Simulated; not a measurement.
# V_Mg (0) in a 96-atom cell of MgF2 (P4_2/mnm), part 2 of 2

Aim: the structure, spin and electronic states of V_Mg in MgF2 (P4_2/mnm) with charge 0. The model is a cell of 96 host atoms with 1 Mg taken out.

Plane-wave PAW DFT, PBEsol; relaxation and single points of a defect supercell.

So far: Starting point; Geometry, PBEsol.

## (3) Single point on the relaxed structure

Level of this step: plane-wave PAW DFT, PBEsol; single point of a neutral defect supercell on the structure relaxed with PBEsol; PAW set soft_1.

Defect states can disperse in a cell of this size, so the energy is taken again at a 2×2×2 shifted mesh, on the relaxed structure. This run also reports how far each state near the gap is spread.

The sampling is now a 2×2×2 shifted mesh.

Contents of q0.point/input.yaml:

```yaml
crystal:
  checkpoint: "../q0.relax_smeared.run"
  host: checkpoint
basis:
  ecutwfc: 420
  xc_grid: 2
hamiltonian:
  xc: pbesol
  pseudopotentials: { kind: paw, paw: { folder: soft_1 }, xc_functional: pbe }
kpoints:
  mp_grid: { grid: [2, 2, 2], shift: [0.5, 0.5, 0.5] }
scf:
  occupations: { method: fermi_dirac, width: 0.01 }
  max_iter: 80
output:
  forces: true
  eigenvalues: true
  charged_corrections:
    epsilon: [2.03, 2.03, 2.06]
    static_epsilon: [5.73, 5.73, 4.84]
    defect_position: [0.5, 0.5, 0.5]
  eigenstates: { localisation: true }
  populations: true
  band_densities: [{ bands: [v1, v1] }, { bands: [c1, c1] }]
  write_density: true
  write_potential: true
  volumetric_format: npy
  elf: true
checkpoint:
  read: "../q0.relax_smeared.run"
  write: "../q0.point.run"
  compress: false
  write_wavefunctions: false
  write_every: 100000
```

On the command line:

```sh
dft run input.yaml --threads 8 --pin off --max-ram 15073MiB --backend cpu --events-out ev --progress --plain --runs-dir out
```

Numbers of over 12 decimals in the logs are rounded to 6 here.

Output:

```text
[...]
crystal.checkpoint: the structure is that of <dir>, a `relax` run, at its step 5: its result, under pbesol at a charge of 0 e; 95 atoms read, 0 with a starting moment; crystal.structure_sha256 for this input is
[...]
Crystal: 95 atoms, lattice volume = 1055.056 Å³
Basis set: ecut = 420 eV, 20593 PW (Γ), exchange–correlation on 150×150×180 points (8 copies of the dense FFT grid, shifted against one another)
Bands: 474, of which v1, the nominal top of the filled ones, is band 379 counted from 1 (378 counted from 0)
Symmetry: 1 space group operations
[...]
k-points: 4 of 8 (time reversal used)
[...]
Stability of the state it starts from, as read at its close in the unpolarized treatment: not read negative (Ritz values of 1 − χ₀K, real part plus size of imaginary part, from 1.0 to 1.1, by its mixing steps under no symmetry)
[...]
iter 1 solved again at ethr=1.79e-5 eV; its pass at ethr=3.10e-3 eV (dr2=1.36e-1 eV) is discarded
[...]
SCF iter  21: F=-110648.952523 eV  HF=-110648.952524 eV  |F-HF|=4.74e-8  |Δ(HF+E_count)|=   1.56e-8  Δρ=2.75e-6  dr2=5.97e-8  ethr=1.32e-11  ⟨swp⟩=10.2  Hψ=11723  notcnv=0
SCF 1 converged in 21 iterations: F = -110648.952523 eV  dr2 = 5.97e-8
[...]
SCF converged after 21 iterations
Free energy (F): -110648.952523 eV
[...]
Internal energy: -110648.931600 eV  (E = F + TS)
E sigma→0 (E₀):  -110648.942062 eV
Entropy (-TS):   -0.020923 eV (-0.220 meV/atom)
Fermi energy:    1.909393 eV
[...]
--- Forces (eV/Å), atoms counted from 1 ---
  atom   1  Mg     0.00699143     0.01113032     0.00085116
  atom   2  Mg    -0.01455324    -0.01667120    -0.02429561
  [... 13 atoms left out ...]
  atom  16  Mg     0.01903086     0.01164217    -0.03307384
  [... 3 atoms left out ...]
  atom  20  F      0.00357887    -0.00850056     0.00831345
  [... 3 atoms left out ...]
  atom  24  F     -0.01251899     0.00505496     0.00755593
  [... 9 atoms left out ...]
  atom  34  F     -0.00652803     0.00950705    -0.00567534
  [... 7 atoms left out ...]
  atom  42  F     -0.01047450     0.00493759     0.00513576
  [... 33 atoms left out ...]
  atom  76  Mg    -0.00728910    -0.01168503     0.03226951
  atom  77  F     -0.00370840    -0.00513516     0.00003197
  [... 1 atom left out ...]
  atom  79  F      0.00912624    -0.00101841    -0.00674321
  [... 3 atoms left out ...]
  atom  83  F     -0.00486586     0.00957919    -0.00664027
  [... 8 atoms left out ...]
  atom  92  F      0.00790637     0.00565014    -0.00086724
  [... 3 atoms left out ...]
  max |Σ_I F_I| component: 6.00e-5 eV/Å
--- Band table (eV) ---
[...]
[... further k-points left out ...]
--- Löwdin populations: 95 sites ---
  site symbol       q [e]
     0     Mg      8.3439
     1     Mg      8.3417
  [... 13 atoms left out ...]
    15     Mg      8.3380
  [... 3 atoms left out ...]
    19      F      7.6356
  [... 3 atoms left out ...]
    23      F      7.6351
  [... 9 atoms left out ...]
    33      F      7.7637
  [... 7 atoms left out ...]
    41      F      7.7637
  [... 33 atoms left out ...]
    75     Mg      8.3380
    76      F      7.6198
  [... 1 atom left out ...]
    78      F      7.6354
  [... 3 atoms left out ...]
    82      F      7.6351
  [... 8 atoms left out ...]
    91      F      7.6195
  [... 3 atoms left out ...]
  spilling = 0.004180 (of n_electrons = 758.000000)
--- Band densities, each state counted as filled ---
  window                                       electrons  max residual (eV)  cut levels
  bands: [v1, v1]                               2.000000             3.8e-9           0
  bands: [c1, c1]                               2.000000             3.6e-7           0
```

Run time: 2.8 min. Hardware: 8 threads of Arm Neoverse V1, shared host; peak memory 8.3 GiB.

The column dr2 measures how far the density is from self-consistency, as an energy; F and HF (Harris–Foulkes) agree once it is small.

Under PBEsol at a 2×2×2 shifted mesh the largest force component on this structure is 0.04 eV/Å.

States next to the filling edge at the first k-point, on the run's own zero (eigenstates.tsv). The participation number counts the atoms that a state is spread over, of 95; bands count from 0.

```csv
spin,band,energy (eV),occupation,participation,largest share on,share
both,373,1.733,2.00,11.6,F24,0.14
both,374,1.805,2.00,14.2,F83,0.13
both,375,1.865,1.98,9.2,F77,0.21
both,376,1.868,1.97,11.2,F92,0.15
both,377,1.877,1.93,8.4,F24,0.17
both,378,1.914,0.77,11.0,F92,0.13
both,379,1.966,0.01,25.6,F77,0.07
both,380,9.171,0.00,92.7,F21,0.01
both,381,10.591,0.00,87.5,F21,0.02
both,382,10.963,0.00,71.1,F46,0.02
both,383,11.031,0.00,62.0,F6,0.03
```

Valence electrons by atom (Löwdin), nearest atoms first, with the excess over far atoms of the same element, which can also hold differences between inequivalent host sites (the log counts sites from 0):

```csv
atom,distance from the centre (Å),electrons,excess
F77,2.03,7.620,-0.151
F92,2.03,7.619,-0.152
F24,2.20,7.635,-0.136
F83,2.20,7.635,-0.136
F20,2.21,7.636,-0.136
F79,2.21,7.635,-0.136
Mg16,3.02,8.338,-0.006
Mg76,3.02,8.338,-0.006
```

Valence density in the ac plane at fractional y = 0.500, through the centre, with atoms of F and Mg within 0.45 Å of it. It is the smooth field of the valence electrons, not physical close to the nuclei.

Values in e/Å³, 13 rows by 16 columns, each cell a mean:
```
 7  1  1  1  0  0  0  1  7  1  1  1  0  0  0  1
 4  0  1  5  3  0  0  5  4  0  1  5  3  0  0  5
 4  1  0  0  0  0  0  1  4  1  0  0  0  0  0  1
 1  0  0  0  0  0  0  2  1  0  0  0  0  0  0  2
 7  1  0  2  3  0  0  4  7  1  0  1  4  1  0  5
 1  0  0  0  2  1  0  0  1  0  0  0  3  2  0  2
13  1  0  0  0  0  0  0  0  0  0  0  0  0  0  6
 1  0  1  5  1  0  0  1  1  0  0  3  2  0  0  2
 8  1  0  2  2  0  0  4  7  1  0  1  3  1  0  3
 1  1  0  0  0  0  0  0  1  0  0  0  0  0  0  0
 4  0  0  1  1  0  0  4  4  0  0  1  1  0  0  4
 5  1  0  1  6  2  0  1  5  1  0  1  6  2  0  1
 7  0  0  0  0  1  0  7  7  0  0  0  0  1  0  7
```
Columns run along a (11.1 Å), rows up along c (13.1 Å). Atoms in or near the plane, at fractional coordinates: F at (0.28, 0.12), F at (0.26, 0.64), Mg at (0.00, 0.00), F at (0.01, 0.35), F at (0.22, 0.38), F at (0.01, 0.15), Mg at (0.00, 0.50), F at (0.00, 0.85), F at (0.22, 0.87), F at (0.00, 0.65), F at (0.78, 0.13), F at (0.78, 0.62), Mg at (0.50, 0.00), F at (0.50, 0.35) and more.

ELF in the ac plane at fractional y = 0.500, through the centre, with atoms of F and Mg within 0.45 Å of it. It is the smooth field of the valence electrons, not physical close to the nuclei.

Ten even steps from '_' (0.00) to '@' (0.81), each cell a mean:
```
::--::..**##**--..________....------..--####++::________....::
::......%%@@@@@@##::__..++##**==::..__==@@@@@@%%==____--**##++
@@**::..++@@@@%%@@##....**@@@@@@%%==..::%%@@%%@@@@==__--%%@@@@
##@@%%::__++%%@@@@@@==__::##@@##%%@@**..::##@@@@@@%%..__++@@%%
@@@@@@**..__::++##**--____..++%%@@@@%%==____--**##++..____--##
--++++--__________..____..::::::==****--________..____..::::..
==..______::----..____..**%%%%##==..______..::..______==%%%%##
@@%%--__::##@@@@##==____++@@@@%%@@##::__..**%%%%**::__--%%@@%%
##@@%%--..**@@@@@@@@**....**@@%%%%@@##::..**@@@@@@@@==..--%%%%
%%@@@@**....**@@@@@@@@++____==%%@@@@%%==__::##@@%%@@@@==__::++
::--==--____..==##%%%%**::____..==++==::____::**%%@@@@++..::::
::::____________..::::..________________________::====--__--::
::--::..**##**--..____________________::==++==::__________..::
::......%%@@@@@@##::__..++####++::____--%%@@@@%%++..__::++##++
@@##::..++@@@@%%@@##....**@@@@@@@@++....**@@@@@@@@**..::##@@@@
**@@%%--__==%%@@@@@@==__::%%@@##%%@@**....**@@@@@@@@==__==@@%%
@@@@@@##::__::++##**--____::**@@@@@@%%==____--**%%##==..__--##
--**##++..________..____..::..::++##**--________....____......
==::..____..::::..____..++%%%%**--....____..::..______::**%%##
@@%%==____==%%%%##++..__++@@@@%%@@**..__..**%%%%**--__::##@@@@
##%%@@++__--@@@@@@@@##::..**@@##%%@@##....**@@@@@@@@++..--%%@@
%%@@@@##::__++@@@@%%@@##..__--##@@@@%%==__::##@@%%@@@@==__..++
::--++==..____==##@@@@%%::..--::::====::____::**%%@@@@++..::::
::::____________..--====....--::--..____________::--==::__--::
```
Columns run along a (11.1 Å), rows up along c (13.1 Å). Atoms in or near the plane, at fractional coordinates: F at (0.28, 0.12), F at (0.26, 0.64), Mg at (0.00, 0.00), F at (0.01, 0.35), F at (0.22, 0.38), F at (0.01, 0.15), Mg at (0.00, 0.50), F at (0.00, 0.85), F at (0.22, 0.87), F at (0.00, 0.65), F at (0.78, 0.13), F at (0.78, 0.62), Mg at (0.50, 0.00), F at (0.50, 0.35) and more.

Electrostatic potential energy in the ac plane at fractional y = 0.500, through the centre, with atoms of F and Mg within 0.45 Å of it. With pseudopotentials it is smooth inside the atoms' cores, unlike the true potential.

Ten even steps from '_' (-43 eV) to '@' (12 eV), each cell a mean:
```
____--##%%@@@@@@@@@@@@@@@@%%==______**%%@@@@@@@@@@@@@@@@%%**::
**==++##%%==--**%%@@@@@@@@%%####++++**%%**--==##@@@@@@@@@@%%##
==##%%%%%%++....==%%@@@@@@**::::**%%%%%%%%--__::**@@@@@@%%--::
__::%%@@@@@@##==--##%%%%%%%%--____++@@@@@@%%++--++%%%%%%%%++..
==--##@@@@@@@@@@@@@@%%%%%%%%%%++--==%%@@@@@@@@@@@@@@%%%%%%%%##
%%%%%%@@@@@@@@@@@@@@@@@@%%%%%%%%%%%%%%@@@@@@@@@@@@@@@@%%%%%%%%
%%%%%%%%%%@@@@@@@@@@@@@@@@%%**##%%%%%%%%@@@@@@@@@@@@@@@@%%####
::**%%%%%%%%####%%@@@@@@@@**::..--##%%%%%%%%%%%%@@@@@@@@%%--..
__::##@@@@%%++..::**@@@@@@@@++..__--%%%%%%%%++::::**@@@@@@**::
++++##@@@@@@%%++::--%%@@@@@@@@%%****%%@@@@@@%%==..::**%%%%####
++##%%@@@@@@@@@@%%%%@@@@@@@@@@@@@@@@@@@@@@@@@@@@##++##%%**--::
__::**%%@@@@@@@@@@@@@@@@@@@@@@@@@@@@@@@@@@@@@@@@@@@@@@%%##..__
____--##%%@@@@@@@@@@@@@@@@@@@@@@@@@@@@@@@@@@@@@@@@@@@@@@%%**::
**==++##%%==--**%%@@@@@@@@@@@@@@@@@@@@@@@@**++##@@@@@@@@@@%%##
==##%%%%%%++....==%%@@@@@@**--==##@@@@@@@@**::..==%%@@@@%%++::
__::##@@@@@@##====##%%%%%%##::__..++@@@@@@@@**--::**%%%%%%**..
--::++@@@@@@@@@@@@@@%%%%%%%%%%==::--%%@@@@@@@@@@%%%%%%%%%%%%##
%%%%%%@@@@@@@@@@@@@@@@@@%%%%%%%%%%%%%%@@@@@@@@@@@@@@@@@@%%%%%%
%%%%%%%%%%@@@@@@@@@@@@@@@@%%##%%%%%%%%%%%%@@@@@@@@@@@@@@@@%%##
::**%%%%%%%%%%%%%%@@@@@@@@**::..==%%%%%%%%%%%%%%@@@@@@@@%%==..
__..**%%%%%%##--::==%%@@@@%%==____==%%%%%%%%++::::**@@@@@@##::
++==**@@@@@@@@**::..==%%%%%%##**==++%%@@@@@@%%==..::**%%%%####
++##%%@@@@@@@@@@%%****%%##==::--**%%@@@@@@@@@@@@##++##%%**--::
__::**%%@@@@@@@@@@@@@@@@%%==______==%%@@@@@@@@@@@@@@@@%%##..__
```
Columns run along a (11.1 Å; values clipped at the 3rd and 97th percentile), rows up along c (13.1 Å). Atoms in or near the plane, at fractional coordinates: F at (0.28, 0.12), F at (0.26, 0.64), Mg at (0.00, 0.00), F at (0.01, 0.35), F at (0.22, 0.38), F at (0.01, 0.15), Mg at (0.00, 0.50), F at (0.00, 0.85), F at (0.22, 0.87), F at (0.00, 0.65), F at (0.78, 0.13), F at (0.78, 0.62), Mg at (0.50, 0.00), F at (0.50, 0.35) and more.

## (4) What came out

```
charge                                                                 : 0
total moment                                                           : none, the run has no spin polarisation
energy over the lowest state of this charge, uncorrected               : 0.14 eV
energy gained in the first finished relaxation of this state as set up : 1.37 eV, from the randomly displaced start
largest displacement from the ideal sites                              : 0.20 Å
atoms nearest to the centre                                            : F 2.03, F 2.03, F 2.20, F 2.20, F 2.21, F 2.21 Å
states at the filling edge                                             : filled in part
```

In words: At charge 0 the cell relaxes by 1.37 eV from its start (a figure that depends in part on that start) in its first finished relaxation; after the last one (PBEsol) atoms stand up to 0.20 Å from the ideal sites. place-levels (PBEsol) holds charge 0 at 2 μB (lowest) and 0 μB (0.14 eV over the lowest), and puts (+1/0) at 0.00 eV (with band filling) and (0/−1) at 0.49 eV above the valence top, with a gap of 6.89 eV. Another run of this charge, with another spin or start, lies 0.14 eV lower under PBEsol at a 2×2×2 shifted mesh, a margin that sampling or further relaxation can turn. The energy fell by 1.375 eV from the randomly displaced start; against the sites as typed, F24 ends farthest off, by 0.20 Å, once the mean shift is taken out. Under PBEsol at a 2×2×2 shifted mesh, some levels at the filling edge are filled in part, under a smearing of 0.01 eV. Fixed occupations did not converge here, and a width of 0.01 eV did. Limits: PBEsol makes the gap too small and tends to spread out bound carriers.

[Logs are printed without paths, hosts, clocks, repeated set-up lines and the standing remarks that a program may print on its own settings, such as how far it seeks lower states.]

[Hosts, paths, dates, database ids (printed as entryN), source tags and the programs' standing remarks are cut or masked in the printed files.]

[A defect's name tells the site on which it was built; relaxed atoms can leave that site.]

[For some hosts the program warned that the k-mesh of the response run may be too coarse for force constants and the static dielectric constant; such warnings are not shown here.]
